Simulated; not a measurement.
In doubt: one-shot GW on d or f shells is unsure, so the values of those runs are not to be relied on.

A series of runs on GaCuSe2 (I-42d).

It takes space group I-42d (No. 122, tetragonal). The conventional cell has a = 5.619 Å, b = 5.619 Å, c = 11.026 Å, α = 90.00°, β = 90.00°, γ = 90.00°. Nearest to Ga lie 4 Se at 2.42 Å. Cu has 4 Se at 2.42 Å nearest. Se has 2 Ga at 2.42 Å and 2 Cu at 2.42 Å nearest. Farther neighbours and most contacts between anions are not listed.

```
Ga Cu Se
1.0
    -2.80955    2.80955    5.51300
     2.80955   -2.80955    5.51300
     2.80955    2.80955   -5.51300
Ga Cu Se
2 2 4
Cartesian
  0.0000 0.0000 5.5130
  2.8096 0.0000 2.7565
  0.0000 0.0000 0.0000
  0.0000 2.8096 2.7565
  1.4083 1.4048 1.3783
  1.4048 4.2108 -1.3783
  1.4013 1.4048 6.8913
  1.4048 -1.4013 4.1348
```

The cell and positions come from the Crystallography Open Database and are kept as given unless a step says otherwise.

Gaps on one mesh (4×4×4 mesh, 726 empty bands, screening to 150 eV, PAW set soft_1 files) as the start is changed. Program: an electronic-structure code.

| run | exact-exchange fraction | start gap (eV) | G0W0 gap (eV) |
| --- | --- | --- | --- |
| PBE | 0 | 0.232 | 0.694 |
| PBE with 5 % exact exchange | 0.05 | 0.573 | 0.915 |
| PBE with 50 % exact exchange | 0.5 | 4.045 | 2.332 |
| PBE with 60 % exact exchange | 0.6 | 4.869 | 2.622 |
| PBE with 90 % exact exchange | 0.9 | 7.390 | 3.455 |

Q: Fit the last column against the exact-exchange fraction by a straight line and predict the withheld run, PBE with 40 % exact exchange (exact-exchange fraction = 0.4). How good is the prediction?

Least squares: the means are x = 0.41 and y = 2.004 eV; Σ(x − x̄)(y − ȳ) = 1.787 and Σ(x − x̄)² = 0.582, so the slope is 3.071.

G0W0: 0.745 +3.0706 x eV, with an r.m.s. residual of 0.044 eV. It predicts 1.973 eV; the run gave 2.038 eV, a miss of +0.065 eV, 2 % of the range of the series. The prediction is good.

With all rows in place the slope between neighbours lies between +2.778 and +4.425, so the series is no line and its intercept is not to be trusted.

The start's gap rises by 7.92 eV per unit and the G0W0 gap by 3.07 eV, 39 % of it: G0W0 removes part of the dependence on its start, not all.

Limits: not at the basis limit; mesh may overstate the screening; d shell near the gap, gap tends to lie low; no spin-orbit coupling; coarse k mesh.

Wall times in the study that this comes from, which may hold more runs than are used here (G0W0, GaCuSe2, 8 atoms, k-mesh 4×4×4, cutoff 420 eV, 726 empty bands, screening cutoff 150 eV, contour deformation), all on 1 × NVIDIA H100 80GB HBM3 (shared by up to 6 runs) with 2 threads of AMD EPYC 7R13 (Zen 3), shared host:

| level | runs | wall time |
| --- | --- | --- |
| PBE | 1 | 1.8 min |
| PBE-type hybrid | 5 | 3.3 to 5.3 min each |

[Paths, hosts, dates, memory and timing lines, banners, echoed tables and standing remarks are left out of the program output.]

[Logs are printed without paths, hosts, clocks, repeated set-up lines and the standing remarks that a program may print on its own settings, such as how far it seeks lower states.]

[Runs of the session that timed out or met a known fault of the program may be left out.]

[Cells called generated may have been cut or substituted from an entry of the Crystallography Open Database or the Materials Project.]

[Hosts, paths, dates, database ids (printed as entryN), source tags and the programs' standing remarks are cut or masked in the printed files.]
